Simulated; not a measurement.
# Magnetic state of TiBr3 from several starts

Does TiBr3 prefer parallel or opposed moments?

Calculated with an electronic-structure code; r²SCAN; plane-wave spin-polarised DFT, collinear, default PAW files, self-consistent single point.

## 1. The starting structure

It takes space group R-3 (No. 148, trigonal). The conventional cell has a = 6.478 Å, b = 6.478 Å, c = 18.632 Å, α = 90.00°, β = 90.00°, γ = 120.00°. Ti has 6 Br at 2.58 Å nearest. Nearest to Br lie 2 Ti at 2.58 Å. Farther neighbours and most contacts between anions are not listed.

As a file:

```cif
data_structure
_symmetry_space_group_name_H-M 'R-3:H'
_symmetry_Int_Tables_number 148
_cell_length_a 6.4780
_cell_length_b 6.4780
_cell_length_c 18.6320
_cell_angle_alpha 90.000
_cell_angle_beta 90.000
_cell_angle_gamma 120.000
_cell_volume 677.13
loop_
_atom_site_label
_atom_site_type_symbol
_atom_site_symmetry_multiplicity
_atom_site_Wyckoff_symbol
_atom_site_fract_x
_atom_site_fract_y
_atom_site_fract_z
_atom_site_occupancy
Ti1 Ti 6 c 0.33333 0.66667 0.00027 1
Br1 Br 18 f 0.65240 0.00060 0.07970 1
```

## 2. Order 1, typed as ferro ++

The density is converged from the given moments; the state reached depends on that start.

All moments start parallel, the simplest order.

input.yaml

```yaml
crystal:
  lattice:
    - [3.239, 1.8700375219, 6.2106666667]
    - [-3.239, 1.8700375219, 6.2106666667]
    - [0.0, -3.7400750438, 6.2106666667]
  atoms:
    - { symbol: Ti, position: [0.3336, 0.3336, 0.3336], spin: 1.0 }
    - { symbol: Ti, position: [0.6664, 0.6664, 0.6664], spin: 1.0 }
    - { symbol: Br, position: [0.7321, 0.4279, 0.0791] }
    - { symbol: Br, position: [0.0791, 0.7321, 0.4279] }
    - { symbol: Br, position: [0.4279, 0.0791, 0.7321] }
    - { symbol: Br, position: [0.2679, 0.5721, 0.9209] }
    - { symbol: Br, position: [0.9209, 0.2679, 0.5721] }
    - { symbol: Br, position: [0.5721, 0.9209, 0.2679] }
magnetization:
  spin_polarized: true
kpoints:
  mp_grid: { grid: [4, 4, 4] }
hamiltonian:
  xc: r2scan
scf:
  occupations: { method: fermi_dirac, width: 0.02 }
  lower_state_search: "off"
checkpoint:
  write: ground.run
  compress: false
  write_wavefunctions: false
  write_every: 100000
```

Launch:

```console
$ dft run input.yaml --threads 4 --pin off --max-ram 8192MiB --backend cpu --events-out ev --progress --plain --runs-dir out
```

Numbers of over 12 decimals in the logs are rounded to 6 here.

Output:

```text
Engine: dft, aarch64-unknown-linux-gnu
Pseudopotentials: kind: paw
Pseudopotential: Ti, paw, valence charge 12, recommended cutoff 500 eV (meta_gga), Ti.paw
Pseudopotential: Br, paw, valence charge 7, recommended cutoff 500 eV (meta_gga), Br.paw
Functional definition: r2SCAN
  parameter k0 = 0.174
  parameter k1 = 0.065
  parameter a1 = 4.9479
  exchange = r2scan_x(k0 = k0, k1 = k1, a1 = a1)
  correlation = r2scan_c
Crystal: 8 atoms, lattice volume = 225.710 Å³
Basis set: ecut = 500 eV, 5735 PW (Γ), exchange–correlation on 216×216×216 points (64 copies of the dense FFT grid, shifted against one another)
Bands: 42, of which v1, the nominal top of the filled ones, is band 33 counted from 1 (32 counted from 0)
Symmetry: 6 space group operations
Space group: R-3 (ITA 148), of the structure as read, at distance tolerance 6.1e-5 Å
Magnetic group: BNS 148.17 (UNI 1247), of the structure as read, at distance tolerance 6.1e-5 Å
k-points: 14 of 64
Non-local potential: Ti, projectors of the file, l = 0: 3, l = 1: 2, l = 2: 3, l = 3: 1
Non-local potential: Br, projectors of the file, l = 0: 2, l = 1: 2, l = 2: 2
PAW form: soft (Blöchl's): semilocal exchange-correlation on the pseudo side does not see the compensation charge
PAW frozen core: Ti, regenerated for the run's functional (the file was generated under x = pbe(κ = 0.804, μ = 0.219515), c = pbe(β = 0.066725))
PAW frozen core: Br, regenerated for the run's functional (the file was generated under x = pbe(κ = 0.804, μ = 0.219515), c = pbe(β = 0.066725))
PAW one-centre angular grid: Ti, 590 points (default); XC on 160 Gauss nodes
PAW one-centre angular grid: Br, 302 points (default); XC on 160 Gauss nodes
Initial density: superposition of atomic densities (chi_scale 0.1, normalization cell, long waves kept (reshape's long-wave potential 0.05 eV rms))
Starting moments: Σ|m| = 2 μB on 2 of 8 sites
Initial wavefunctions: pseudopotential atomic-orbital guess
Functional: x = r2scan, c = r2scan; τ floored in thin density (d = 2e-4 eV/Å³)
SCF iter   1: F=-21767.391028 eV  HF=-21778.597096 eV  |F-HF|=1.12e1  |Δ(HF+E_count)|=         —  Δρ=2.37e-2 (↑2.37e-2 ↓2.07e-2)  dr2=1.30e1  dr2_τ=6.00e-2  dr2_m=7.71e-2  M=2.000 μB ∫|m|=2.652 μB  β_m=1.00  ethr=3.10e-3  ⟨swp⟩=10.2  Hψ=5877  notcnv=0
preconditioner: auto → Kerker (q_TF=auto, 2.223 Å⁻¹)  [metal: Δε(μ)=0.005 eV  Ē_g=7.228 eV  σ=0.020 eV  W_gap=0.07  n_scr=46 (ndim 8)  ℏωp=17.5 eV  f_vac=0.019  D(μ)=9.28/eV (n_scr^D=70)]
spin=Collinear: Kerker preconditioning applied to the charge; magnetization (m = ρ↑ − ρ↓) channel mixes plain (no charge-response kernel on spin).
SCF iter   2: F=-21775.858037 eV  HF=-21777.705397 eV  |F-HF|=1.85e0  |Δ(HF+E_count)|=   8.92e-1  Δρ=1.09e-2 (↑1.09e-2 ↓9.73e-3)  dr2=2.59e0  dr2_τ=1.88e-2  dr2_m=1.71e-2  M=2.000 μB ∫|m|=2.498 μB  β_m=0.30  ethr=3.10e-3  ⟨swp⟩=3.6  Hψ=2539  notcnv=0  defer=56  κ⁻¹=1.0e0(r=1)
SCF iter   3: F=-21776.704976 eV  HF=-21777.492880 eV  |F-HF|=7.88e-1  |Δ(HF+E_count)|=   2.13e-1  Δρ=8.25e-3 (↑8.25e-3 ↓6.35e-3)  dr2=1.19e0  dr2_τ=2.35e-3  dr2_m=1.58e-2  M=2.000 μB ∫|m|=2.440 μB  β_m=0.30  ethr=3.10e-3  ⟨swp⟩=2.0  Hψ=1485  notcnv=0  defer=56  κ⁻¹=1.8e-2(r=2)
SCF iter   4: F=-21777.244842 eV  HF=-21777.233417 eV  |F-HF|=1.14e-2  |Δ(HF+E_count)|=   2.59e-1  Δρ=3.92e-3 (↑3.92e-3 ↓3.13e-3)  dr2=1.08e-1  dr2_τ=2.45e-3  dr2_m=9.97e-3  M=2.000 μB ∫|m|=2.378 μB  β_m=0.30  ethr=1.80e-3  ⟨swp⟩=2.0  Hψ=1973  notcnv=0  defer=56  κ⁻¹=2.7e-4(r=3)
SCF iter   5: F=-21777.271432 eV  HF=-21777.252883 eV  |F-HF|=1.85e-2  |Δ(HF+E_count)|=   1.95e-2  Δρ=3.07e-3 (↑3.07e-3 ↓2.70e-3)  dr2=4.15e-2  dr2_τ=5.57e-4  dr2_m=9.31e-3  M=2.000 μB ∫|m|=2.392 μB  β_m=1.00  ethr=1.63e-4  ⟨swp⟩=2.2  Hψ=1786  notcnv=0  defer=56  κ⁻¹=2.6e-4(r=4)
SCF iter   6: F=-21777.306739 eV  HF=-21777.289110 eV  |F-HF|=1.76e-2  |Δ(HF+E_count)|=   3.62e-2  Δρ=5.35e-3 (↑5.35e-3 ↓1.46e-3)  dr2=4.67e-2  dr2_τ=1.32e-3  dr2_m=1.42e-2  M=2.000 μB ∫|m|=2.401 μB  β_m=0.30  ethr=6.29e-5  ⟨swp⟩=2.4  Hψ=2215  notcnv=0  defer=56  κ⁻¹=2.1e-5(r=5)
SCF iter   7: F=-21777.348136 eV  HF=-21777.313534 eV  |F-HF|=3.46e-2  |Δ(HF+E_count)|=   2.44e-2  Δρ=6.53e-3 (↑6.53e-3 ↓1.24e-3)  dr2=4.51e-2  dr2_τ=7.94e-4  dr2_m=2.24e-2  M=2.000 μB ∫|m|=2.389 μB  β_m=1.20  ethr=6.29e-5  ⟨swp⟩=2.0  Hψ=1413  notcnv=0  defer=56
Mixer restart at iter 7: flushing history
spin-set hold released at iteration 7 (site moments contracting): the magnetisation degrees of freedom join the quasi-Newton model from the next iteration; the mixer history was flushed
SCF iter   8: F=-21777.421444 eV  HF=-21777.368919 eV  |F-HF|=5.25e-2  |Δ(HF+E_count)|=   5.54e-2  Δρ=7.24e-3 (↑7.24e-3 ↓2.49e-3)  dr2=7.56e-2  dr2_τ=1.47e-3  dr2_m=1.22e-2  M=2.000 μB ∫|m|=2.361 μB  β_m=1.20  ethr=6.29e-5  ⟨swp⟩=2.7  Hψ=2430  notcnv=0  defer=56  κ⁻¹=1.0e0(r=1)
SCF iter   9: F=-21777.411115 eV  HF=-21777.359006 eV  |F-HF|=5.21e-2  |Δ(HF+E_count)|=   9.91e-3  Δρ=7.39e-3 (↑7.39e-3 ↓2.27e-3)  dr2=7.47e-2  dr2_τ=1.60e-3  dr2_m=1.43e-2  M=2.000 μB ∫|m|=2.369 μB  β_m=1.20  ethr=6.29e-5  ⟨swp⟩=2.0  Hψ=1443  notcnv=0  defer=58  κ⁻¹=5.4e-3(r=2)
[...]
SCF iter  11: F=-21777.474042 eV  HF=-21777.473379 eV  |F-HF|=6.64e-4  |Δ(HF+E_count)|=   1.21e-2  Δρ=8.21e-4 (↑8.21e-4 ↓4.99e-4)  dr2=1.30e-3  dr2_τ=5.17e-5  dr2_m=2.39e-4  M=2.000 μB ∫|m|=2.271 μB  β_m=1.20  ethr=1.78e-5  ⟨swp⟩=2.7  Hψ=2576  notcnv=0  defer=78  κ⁻¹=2.2e-4(r=4)
SCF iter  12: F=-21777.474076 eV  HF=-21777.473299 eV  |F-HF|=7.77e-4  |Δ(HF+E_count)|=   7.96e-5  Δρ=6.41e-4 (↑6.41e-4 ↓2.85e-4)  dr2=8.75e-4  dr2_τ=2.21e-5  dr2_m=2.18e-4  M=2.000 μB ∫|m|=2.283 μB  β_m=1.20  ethr=1.96e-6  ⟨swp⟩=2.0  Hψ=2308  notcnv=0  defer=78  κ⁻¹=1.8e-4(r=5)
SCF iter  13: F=-21777.473960 eV  HF=-21777.473268 eV  |F-HF|=6.92e-4  |Δ(HF+E_count)|=   3.11e-5  Δρ=9.12e-4 (↑9.12e-4 ↓1.62e-4)  dr2=7.68e-4  dr2_τ=3.29e-5  dr2_m=3.81e-4  M=2.000 μB ∫|m|=2.269 μB  β_m=1.20  ethr=1.33e-6  ⟨swp⟩=2.0  Hψ=2332  notcnv=0  defer=78  κ⁻¹=1.5e-4(r=6)
SCF iter  14: F=-21777.474404 eV  HF=-21777.474387 eV  |F-HF|=1.65e-5  |Δ(HF+E_count)|=   1.12e-3  Δρ=9.17e-5 (↑9.17e-5 ↓8.06e-5)  dr2=7.52e-5  dr2_τ=8.35e-7  dr2_m=1.67e-6  M=2.000 μB ∫|m|=2.275 μB  β_m=1.20  ethr=1.16e-6  ⟨swp⟩=2.0  Hψ=2308  notcnv=0  defer=78  κ⁻¹=9.5e-5(r=7)
SCF iter  15: F=-21777.474324 eV  HF=-21777.474205 eV  |F-HF|=1.19e-4  |Δ(HF+E_count)|=   1.82e-4  Δρ=3.48e-4 (↑3.48e-4 ↓4.75e-5)  dr2=1.19e-4  dr2_τ=4.31e-6  dr2_m=6.14e-5  M=2.000 μB ∫|m|=2.271 μB  β_m=1.20  ethr=1.14e-7  ⟨swp⟩=2.0  Hψ=2062  notcnv=0  defer=78  κ⁻¹=6.9e-5(r=8)
SCF iter  16: F=-21777.474385 eV  HF=-21777.474373 eV  |F-HF|=1.29e-5  |Δ(HF+E_count)|=   1.67e-4  Δρ=1.65e-4 (↑1.65e-4 ↓2.44e-5)  dr2=3.22e-5  dr2_τ=1.32e-6  dr2_m=1.52e-5  M=2.000 μB ∫|m|=2.274 μB  β_m=1.20  ethr=1.14e-7  ⟨swp⟩=2.0  Hψ=1951  notcnv=0  defer=78  κ⁻¹=1.3e-5(r=8)
SCF iter  17: F=-21777.474403 eV  HF=-21777.474402 eV  |F-HF|=2.50e-7  |Δ(HF+E_count)|=   2.98e-5  Δρ=3.70e-5 (↑3.70e-5 ↓2.10e-5)  dr2=4.94e-6  dr2_τ=1.16e-7  dr2_m=8.40e-7  M=2.000 μB ∫|m|=2.275 μB  β_m=1.20  ethr=4.87e-8  ⟨swp⟩=2.0  Hψ=1935  notcnv=0  defer=78  κ⁻¹=7.9e-6(r=8)
SCF iter  18: F=-21777.474403 eV  HF=-21777.474401 eV  |F-HF|=2.58e-6  |Δ(HF+E_count)|=   1.73e-6  Δρ=4.83e-5 (↑4.83e-5 ↓1.06e-5)  dr2=2.31e-6  dr2_τ=8.28e-8  dr2_m=9.71e-7  M=2.000 μB ∫|m|=2.275 μB  β_m=1.20  ethr=7.49e-9  ⟨swp⟩=2.0  Hψ=2010  notcnv=0  defer=78  κ⁻¹=1.4e-5(r=8)
SCF iter  19: F=-21777.474405 eV  HF=-21777.474404 eV  |F-HF|=1.54e-7  |Δ(HF+E_count)|=   3.79e-6  Δρ=4.78e-6 (↑4.42e-6 ↓4.78e-6)  dr2=2.32e-7  dr2_τ=2.27e-9  dr2_m=1.28e-9  M=2.000 μB ∫|m|=2.275 μB  β_m=1.20  ethr=3.51e-9  ⟨swp⟩=2.0  Hψ=1985  notcnv=0  defer=78  κ⁻¹=7.9e-6(r=8)
SCF iter  20: F=-21777.474405 eV  HF=-21777.474405 eV  |F-HF|=8.36e-8  |Δ(HF+E_count)|=   1.12e-7  Δρ=3.12e-6 (↑3.12e-6 ↓2.95e-6)  dr2=6.43e-8  dr2_τ=1.53e-9  dr2_m=5.60e-10  M=2.000 μB ∫|m|=2.275 μB  ethr=1.52e-10  ⟨swp⟩=2.0  Hψ=2212  notcnv=0
SCF 1 converged in 20 iterations: F = -21777.474405 eV  dr2 = 6.43e-8
  greatest PAW one-centre occupation: 1.001 electrons in one spin orbital (limit 2), on the Ti atom at site 1 (counted from 0), in its partial waves of l = 1
this state was not tested for a lower state beside it, because the mixer in use, unlike msr1, does not test its closes by its own steps (another_mixer; see scf.mixing.algorithm and scf.lower_state_search)
SCF converged after 20 iterations
Magnetization: 2.0000 μB (34.0000 up, 32.0000 down)
Absolute magnetization: 2.2732 μB (∫|ρ↑−ρ↓|, with the PAW one-centre terms)
Spin contamination: 0.0189 ħ² per cell (⟨S²⟩ above its minimum at these occupations)
Per-site moments (μB) at R_I (Å): [(0.862609, 1.065406), (0.862609, 1.065406), (-0.012460, 1.065406), (-0.012460, 1.065406), (-0.012460, 1.065406), (-0.012460, 1.065406), (-0.012460, 1.065406), (-0.012460, 1.065406)]
Free energy (F): -21777.474405 eV
Harris-Foulkes:  -21777.474405 eV  (|F-HF|=8.36e-8)
Internal energy: -21777.474404 eV  (E = F + TS)
E sigma→0 (E₀):  -21777.474405 eV
Entropy (-TS):   -0.000000 eV (-0.000 meV/atom)
Fermi energy:    5.045523 eV
--- Per-component energies (eV) ---
  E_band       = -667.931367
  E_kinetic    = 1345.147910
  E_local      = -4538.665351  (includes V_loc(G=0)·N_el)
  E_nonlocal   = 437.553697
  E_hartree    = 1705.526085
  E_xc         = -1690.304054
  E_vxc        = -951.192737  (∫ρ·V_xc dr)
  E_paw        = -15735.313180  (= ΣΔE_a)
  E_vpaw       = -423.944858  (= ΣTr[D̂ρ^β])
  E_aug_tail   = 0.000177  (compensation charges beyond the density's cutoff)
  E_vtau       = 52.121210  (kinetic-family band-sum trace: ∫τ·v_τ [+ j·A + Jᵃ·Aᵃ] dr)
  E_ewald      = -3299.963611
  E_core_change = -1.456077  (= ΣΔE_core)
  E_smearing   = -0.000000  (= −TS)
  E_closure    = -0.000000  (closes the sum)
  Σ components = -21777.474405   (vs F -21777.474405, Δ=0.00e0)
```

Wall time 22 s (4 threads of Arm Neoverse V1, shared host); peak memory 1.4 GiB; 84 s of CPU time.

In the SCF lines HF is the Harris–Foulkes energy and dr2 the Hartree energy of the density residual, in eV; the loop may stop once dr2 is under the threshold and the program's other checks hold. Hψ counts applications of the Hamiltonian.

Site moment by atom:

```csv
atom,site moment (μB)
Ti1,0.863
Ti2,0.863
Br3,-0.012
Br4,-0.012
Br5,-0.012
Br6,-0.012
Br7,-0.012
Br8,-0.012
```

The run ends ferromagnetic, with moments up to 0.863 μB.

## 3. Order 2, typed as antiferro +−

Opposed moments come next; the k mesh has the same density, so that energies compare.

Changes to input.yaml since step 2:

```diff
@@ -7,3 +7,3 @@
     - { symbol: Ti, position: [0.3336, 0.3336, 0.3336], spin: 1.0 }
-    - { symbol: Ti, position: [0.6664, 0.6664, 0.6664], spin: 1.0 }
+    - { symbol: Ti, position: [0.6664, 0.6664, 0.6664], spin: -1.0 }
     - { symbol: Br, position: [0.7321, 0.4279, 0.0791] }
```

Output:

```text
[...]
Crystal: 8 atoms, lattice volume = 225.710 Å³
Basis set: ecut = 500 eV, 5735 PW (Γ), exchange–correlation on 216×216×216 points (64 copies of the dense FFT grid, shifted against one another)
Bands: 42, of which v1, the nominal top of the filled ones, is band 33 counted from 1 (32 counted from 0)
Symmetry: 3 space group operations
[...]
k-points: 14 of 64 (time reversal used)
[...]
Starting moments: Σ|m| = 2 μB on 2 of 8 sites
Starting magnetic order: antiferromagnet; an inversion exchanges its spin sublattices: spin-degenerate at every k-point
[...]
SCF iter   1: F=-21766.768337 eV  HF=-21778.400953 eV  |F-HF|=1.16e1  |Δ(HF+E_count)|=         —  Δρ=2.24e-2 (↑2.24e-2 ↓2.24e-2)  dr2=1.34e1  dr2_τ=5.87e-2  dr2_m=6.25e-2  M=0.000 μB ∫|m|=2.303 μB  β_m=1.00  ethr=3.10e-3  ⟨swp⟩=8.6  Hψ=5673  notcnv=0
[...]
SCF iter  19: F=-21777.443978 eV  HF=-21777.443977 eV  |F-HF|=2.81e-8  |Δ(HF+E_count)|=   3.09e-7  Δρ=2.00e-6 (↑2.00e-6 ↓2.00e-6)  dr2=4.09e-8  dr2_τ=3.68e-10  dr2_m=2.58e-9  M=-0.000 μB ∫|m|=2.133 μB  ethr=1.52e-10  ⟨swp⟩=1.0  Hψ=3015  notcnv=0
SCF 1 converged in 19 iterations: F = -21777.443978 eV  dr2 = 4.09e-8
[...]
SCF converged after 19 iterations
Magnetization: -0.0000 μB (33.0000 up, 33.0000 down)
Absolute magnetization: 2.1202 μB (∫|ρ↑−ρ↓|, with the PAW one-centre terms)
[...]
Per-site moments (μB) at R_I (Å): [(0.818318, 1.065406), (-0.818321, 1.065406), (-5.4859349223852816e-5, 1.065406), (-5.485934922412447e-5, 1.065406), (-5.4859349224028545e-5, 1.065406), (5.615975880099755e-5, 1.065406), (5.6159758801059084e-5, 1.065406), (5.6159758801021375e-5, 1.065406)]
Free energy (F): -21777.443978 eV
[...]
Internal energy: -21777.443978 eV  (E = F + TS)
E sigma→0 (E₀):  -21777.443978 eV
Entropy (-TS):   -0.000000 eV (-0.000 meV/atom)
Fermi energy:    5.036376 eV
[...]
```

Run time: 32 s. Hardware: 4 threads; peak memory 1.2 GiB.

Site moment by atom:

```
atom  site moment (μB)
 Ti1             0.818
 Ti2            -0.818
 Br3             0.000
 Br4             0.000
 Br5             0.000
 Br6             0.000
 Br7             0.000
 Br8             0.000
```

The run ends antiferromagnetic, with moments up to 0.818 μB, 3.80 meV an atom above the first run in free energy.

## 4. Start 3: antiferro q=(0,1/2,1/2) +−−+

Wavevectors q are in fractions of the reciprocal vectors of the first cell as typed.

The cell is doubled to 16 atoms to hold this order.

input.yaml

```yaml
crystal:
  lattice:
    - [3.239, 1.8700375219, 6.2106666667]
    - [-6.478, 3.7400750438, 12.4213333334]
    - [-3.239, -1.8700375219, 12.4213333334]
  atoms:
    - { symbol: Ti, position: [0.3336, 0.0, 0.3336], spin: 1.0 }
    - { symbol: Ti, position: [0.3336, 0.5, 0.3336], spin: -1.0 }
    - { symbol: Ti, position: [0.6664, 0.0, 0.6664], spin: -1.0 }
    - { symbol: Ti, position: [0.6664, 0.5, 0.6664], spin: 1.0 }
    - { symbol: Br, position: [0.7321, 0.1744, 0.0791] }
    - { symbol: Br, position: [0.7321, 0.6744, 0.0791] }
    - { symbol: Br, position: [0.0791, 0.1521, 0.4279] }
    - { symbol: Br, position: [0.0791, 0.6521, 0.4279] }
    - { symbol: Br, position: [0.4279, 0.6735, 0.7321] }
    - { symbol: Br, position: [0.4279, 0.1735, 0.7321] }
    - { symbol: Br, position: [0.2679, 0.8256, 0.9209] }
    - { symbol: Br, position: [0.2679, 0.3256, 0.9209] }
    - { symbol: Br, position: [0.9209, 0.8479, 0.5721] }
    - { symbol: Br, position: [0.9209, 0.3479, 0.5721] }
    - { symbol: Br, position: [0.5721, 0.3265, 0.2679] }
    - { symbol: Br, position: [0.5721, 0.8265, 0.2679] }
magnetization:
  spin_polarized: true
kpoints:
  mp_grid: { grid: [4, 2, 4] }
hamiltonian:
  xc: r2scan
scf:
  occupations: { method: fermi_dirac, width: 0.02 }
  lower_state_search: "off"
checkpoint:
  write: ground.run
  compress: false
  write_wavefunctions: false
  write_every: 100000
```

Output:

```text
basis.fft_grid_basis auto: the FFT boxes are laid along the combinations [[1, 0, 0], [0, 1, -1], [-1, 0, 1]] of the cell's own vectors, 7.250, 6.478 and 9.722 Å long. The dense box has 54×48×72 points. Along the cell's own vectors, as sized, it would have 54×108×96, 3.00 times as many. basis.fft_grid_basis: typed keeps the cell's own vectors: state it where this run's energies or levels are differenced outside the engine with another run's, or held beside a run that keeps those vectors.
Engine: dft, aarch64-unknown-linux-gnu
Pseudopotentials: kind: paw
[...]
SCF iter  42: F=-43554.930156 eV  HF=-43554.930188 eV  |F-HF|=3.15e-5  |Δ(HF+E_count)|=   1.15e-2  Δρ=8.48e-5 (↑8.48e-5 ↓8.48e-5)  dr2=9.32e-5  dr2_τ=3.62e-6  dr2_m=1.28e-5  M=0.000 μB ∫|m|=4.442 μB  ethr=1.90e-9  ⟨swp⟩=7.2  Hψ=9346  notcnv=0
SCF iter  43: F=-43554.930201 eV  HF=-43554.930206 eV  |F-HF|=5.68e-6  |Δ(HF+E_count)|=   1.87e-5  Δρ=2.50e-5 (↑2.50e-5 ↓2.50e-5)  dr2=1.05e-5  dr2_τ=1.19e-7  dr2_m=1.02e-6  M=0.000 μB ∫|m|=4.443 μB  ethr=1.90e-9  ⟨swp⟩=3.0  Hψ=6660  notcnv=0
```

Wall time 6.5 min (4 threads); peak memory 3.8 GiB.

Residual by cycle:

cycle, log10 residual and a bar from the least value:
```
        1        1.4 ##############################
        5       -1.1 ###################
        9       -1.3 ##################
       12       -2.6 #############
       16       -4.5 ####
       20       -5.5 #
       24       -5.6 
       28       -5.6 
       32       -5.5 
       35       -3.6 #########
       39       -3.6 #########
       43       -5.0 ###
```

The run was cut off at its time limit.

After 43 cycles the residual stands at 1.0e-5.

[end of part 1 of 2]

[Logs and program files are shortened in this print: banners, set-up blocks, solver, clock and traceback lines can be left out without a mark of their own.]

[Logs are printed without paths, hosts, clocks, repeated set-up lines and the standing remarks that a program may print on its own settings, such as how far it seeks lower states.]

[Hosts, paths, dates, database ids (printed as entryN), source tags and the programs' standing remarks are cut or masked in the printed files.]

[Where a cell is said to come from a database of computed structures, the database is the Materials Project.]
